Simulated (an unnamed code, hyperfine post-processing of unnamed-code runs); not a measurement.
# Where the muon stops in CaCl2, part 2 of 2

Wanted: stable muon positions in CaCl2, their energies and their couplings to electrons and nuclei. The muon is a hydrogen atom in the runs.

unnamed code; PBE.

So far. Step 3 (Start at (0.113, 0.636, -0.002), neutral cell): Nearest to the muon at the end: Cl 2.65 Å, Cl 2.72 Å, Ca 2.72 Å, Cl 2.78 Å, Cl 2.78 Å, Cl 3.25 Å. The cell keeps 1.00 μB; muon coupling A_iso 4378 MHz. Step 4 (Start at (0.385, 0.705, 0.311), cell charge +1): Nearest to the muon at the end: Cl 1.42 Å, Cl 1.83 Å, Ca 2.76 Å, Cl 3.11 Å, Ca 3.32 Å, Cl 3.48 Å. The second moment of the nuclear dipoles gives a zero-field width Δ of 0.141 μs⁻¹.

### 5. Start at (0.447, 0.808, 0.393), neutral cell

Level of this step: DFT, PBE, plane-wave PAW, PAW set soft_2, collinear spin, scalar-relativistic (unnamed code).

The electron is added to the relaxed positive state, to see whether it binds there.

Input file input.yaml:

```yaml
crystal:
  lattice:
    - [6.40523845, 0.0, 0.0]
    - [0.0, 6.40523845, 0.0]
    - [0.0, 0.0, 8.3686509]
  atoms:
    - { symbol: Ca, position: [-0.0143636567, -0.0206220183, -0.0096007377] }
    - { symbol: Ca, position: [0.0020536743, 0.0311026878, 0.505556072] }
    - { symbol: Ca, position: [0.4897423765, 0.4423142158, 0.2219709704] }
    - { symbol: Ca, position: [0.4806825104, 0.4934362959, 0.7513633543] }
    - { symbol: Cl, position: [0.2078315369, 0.7851841957, 0.2739623256] }
    - { symbol: Cl, position: [0.1390249885, 0.7571492115, 0.733886688] }
    - { symbol: Cl, position: [0.3251021381, 0.2387595962, -0.0218237241] }
    - { symbol: Cl, position: [0.3502282259, 0.265236792, 0.4954157658] }
    - { symbol: Cl, position: [0.8476880966, 0.2211030402, 0.2414699185] }
    - { symbol: Cl, position: [0.8235746345, 0.2291152502, 0.7519946765] }
    - { symbol: Cl, position: [0.6538332853, 0.7077509409, 0.0005245043] }
    - { symbol: Cl, position: [0.6325287434, 0.7468892488, 0.472550236] }
    - { symbol: H, position: [0.4467134461, 0.8079305434, 0.3932399503], spin: 0.8 }
magnetization:
  spin_polarized: true
kpoints:
  mp_grid: { grid: [2, 2, 2] }
scf:
  lower_state_search: "off"
  occupations: { method: fermi_dirac, width: 0.02 }
hamiltonian:
  xc: pbe
output:
  efg:
    contact_densities: true
    quadrupole_moments_barn: { Ca: -0.0408, Cl: -0.08112 }
  forces: true
# [... lines on directions and stored grids left out ...]
relax:
  f_tol: 0.03
  max_steps: 35
```

The run is started by

```
$ dft run input.yaml --threads 2 --pin off --max-ram 5120MiB --backend cpu --events-out ev --progress --plain --runs-dir out
```

Numbers of over 12 decimals in the logs are rounded to 6 here.

What it wrote:

```text
[...]
Crystal: 13 atoms, lattice volume = 343.341 Å³
Basis set: ecut = 420 eV, 6703 PW (Γ), exchange–correlation on 90×90×120 points (8 copies of the dense FFT grid, shifted against one another)
Bands: 62, of which v1, the nominal top of the filled ones, is band 49 counted from 1 (48 counted from 0)
Symmetry: 1 space group operations
[...]
k-points: 8
[...]
Starting moments: Σ|m| = 0.8 μB on 1 of 13 sites
[...]
SCF iter   1: F=—  HF=-15953.864230 eV  |F-HF|=—  |Δ(HF+E_count)|=         —  Δρ=3.45e-2 (↑3.45e-2 ↓3.30e-2)  dr2=3.01e1  dr2_m=2.00e-1  M=0.022 μB ∫|m|=0.251 μB  β_m=0.30  ethr=3.10e-3  ⟨swp⟩=10.9  Hψ=5326  notcnv=0
[...]
spin=Collinear: Kerker preconditioning applied to the charge; magnetization (m = ρ↑ − ρ↓) channel mixes plain (no charge-response kernel on spin).
[...]
--- Band table (eV; the first three rows and the last of 16) ---
[...]
--- Relaxed structure (13 steps of the walk, 13 accepted, 0 SCFs on fresh bases) ---
  F+E_penalty+E_count = -15945.83408761 eV   max|allowed force component| = 1.426e-2 eV/Å
  atoms:
    - { symbol: Ca, position: [-0.011713, -0.016270, 0.00455759] }
    - { symbol: Ca, position: [-0.012064, -0.015847, 0.504440] }
    - { symbol: Ca, position: [0.492215, 0.495239, 0.254983] }
    - { symbol: Ca, position: [0.483037, 0.474819, 0.754702] }
    - { symbol: Cl, position: [0.138584, 0.746972, 0.254618] }
    - { symbol: Cl, position: [0.168193, 0.769231, 0.754641] }
    - { symbol: Cl, position: [0.317295, 0.262307, 0.00936796] }
    - { symbol: Cl, position: [0.318155, 0.261269, 0.500100] }
    - { symbol: Cl, position: [0.823822, 0.212737, 0.254499] }
    - { symbol: Cl, position: [0.815990, 0.200932, 0.754567] }
    - { symbol: Cl, position: [0.667521, 0.695569, -0.00335226] }
    - { symbol: Cl, position: [0.668516, 0.694546, 0.512682] }
    - { symbol: H, position: [0.515089, 0.923845, 0.254704] }
[key lines of the parts left out:]
SCF converged after 6 iterations
Magnetization: 1.0000 μB (49.0000 up, 48.0000 down)
Free energy (F): -15945.834088 eV
Fermi energy:    4.239701 eV
```

Elapsed: 2.2 min, on 2 threads of Arm Neoverse V1, shared host; peak memory 0.79 GiB; 4.4 min of CPU time.

Relaxation path:

```tsv
step	energy less that of the first step (eV)	largest force component (eV/Å)
1	0.0000	0.7469
2	-0.2510	1.3889
3	-0.7042	1.6743
4	-1.0671	1.2341
5	-1.3234	0.5965
6	-1.5003	0.4134
7	-1.6221	0.2783
8	-1.6921	0.2632
9	-1.7473	0.1608
10	-1.7798	0.0804
11	-1.7930	0.0237
12	-1.7930	0.0237
13	-1.7939	0.0143
```

The atoms that moved most (Å):

```tsv
atom	dx	dy	dz	length
H13	0.438	0.742	-1.159	1.445
Cl5	-0.444	-0.245	-0.162	0.532
Cl12	0.231	-0.335	0.336	0.528
Ca3	0.016	0.339	0.276	0.438
Ca2	-0.090	-0.301	-0.009	0.314
Cl7	-0.050	0.151	0.261	0.306
Cl6	0.187	0.077	0.174	0.267
Cl8	-0.205	-0.025	0.039	0.211
```

The relaxed structure:

```cif
data_structure
_symmetry_space_group_name_H-M 'P 1'
_symmetry_Int_Tables_number 1
_cell_length_a 6.4052
_cell_length_b 6.4052
_cell_length_c 8.3687
_cell_angle_alpha 90.000
_cell_angle_beta 90.000
_cell_angle_gamma 90.000
_cell_volume 343.34
loop_
_atom_site_label
_atom_site_type_symbol
_atom_site_fract_x
_atom_site_fract_y
_atom_site_fract_z
_atom_site_occupancy
Ca1 Ca 0.98829 0.98373 0.00456 1
Ca2 Ca 0.98794 0.98415 0.50444 1
Ca3 Ca 0.49222 0.49524 0.25498 1
Ca4 Ca 0.48304 0.47482 0.75470 1
Cl5 Cl 0.13858 0.74697 0.25462 1
Cl6 Cl 0.16819 0.76923 0.75464 1
Cl7 Cl 0.31729 0.26231 0.00937 1
Cl8 Cl 0.31816 0.26127 0.50010 1
Cl9 Cl 0.82382 0.21274 0.25450 1
Cl10 Cl 0.81599 0.20093 0.75457 1
Cl11 Cl 0.66752 0.69557 0.99665 1
Cl12 Cl 0.66852 0.69455 0.51268 1
H13 H 0.51509 0.92385 0.25470 1
```

Nearest to the muon at the end: Cl 2.66 Å, Cl 2.71 Å, Ca 2.75 Å, Cl 2.78 Å, Cl 2.79 Å, Cl 3.24 Å. The cell keeps 1.00 μB; muon coupling A_iso 4386 MHz.

### 6. The sites together

```tsv
start	cell charge	energy above the lowest of this charge (eV)	nearest atoms (Å)	A_iso (MHz)	Δ (μs⁻¹)
1	+1	0.00	Cl 1.41, Cl 1.84	-	0.141
1	0	0.00	Cl 2.65, Cl 2.72	4378	-
2	+1	0.00	Cl 1.42, Cl 1.83	-	0.141
2	0	0.00	Cl 2.66, Cl 2.71	4386	-
```

### 7. Outcome

- lowest site found, positive muon: Cl 1.41, Cl 1.84 Å; Δ 0.141 μs⁻¹
- lowest site found, muonium: Cl 2.66, Cl 2.71 Å; A_iso 4386 MHz

What this shows: The positive muon binds to one Cl at 1.41 Å. The lowest neutral state keeps 98 % of free muonium's measured coupling (4463 MHz, which PBE overshoots by a few per cent), a compact atom in a cage. In zero field the polarisation of the positive muon would relax on a scale of 1/Δ = 7.1 μs. Free of nuclear spins, muonium would precess near 14 MHz per mT in a weak transverse field; couplings to neighbouring nuclei split and damp that line. Two starts end with the same nearest neighbours, probably on sites alike in the crystal; the cell's shape and the force tolerance can still part their energies a little. Only a few starting points were tried, so a lower site may exist. The muon is held at rest: its zero-point motion, several tenths of an eV, can reorder sites and changes contact couplings. A charged cell sits in a uniform background, and the muon's images lie only 6.4 Å apart, which can shift site energies by tenths of an eV. Semilocal functionals tend to spread the electron of a neutral centre too far.

[Logs are printed without paths, hosts, clocks, repeated set-up lines and the standing remarks that a program may print on its own settings, such as how far it seeks lower states.]

[Hosts, paths, dates, database ids (printed as entryN), source tags and the programs' standing remarks are cut or masked in the printed files.]
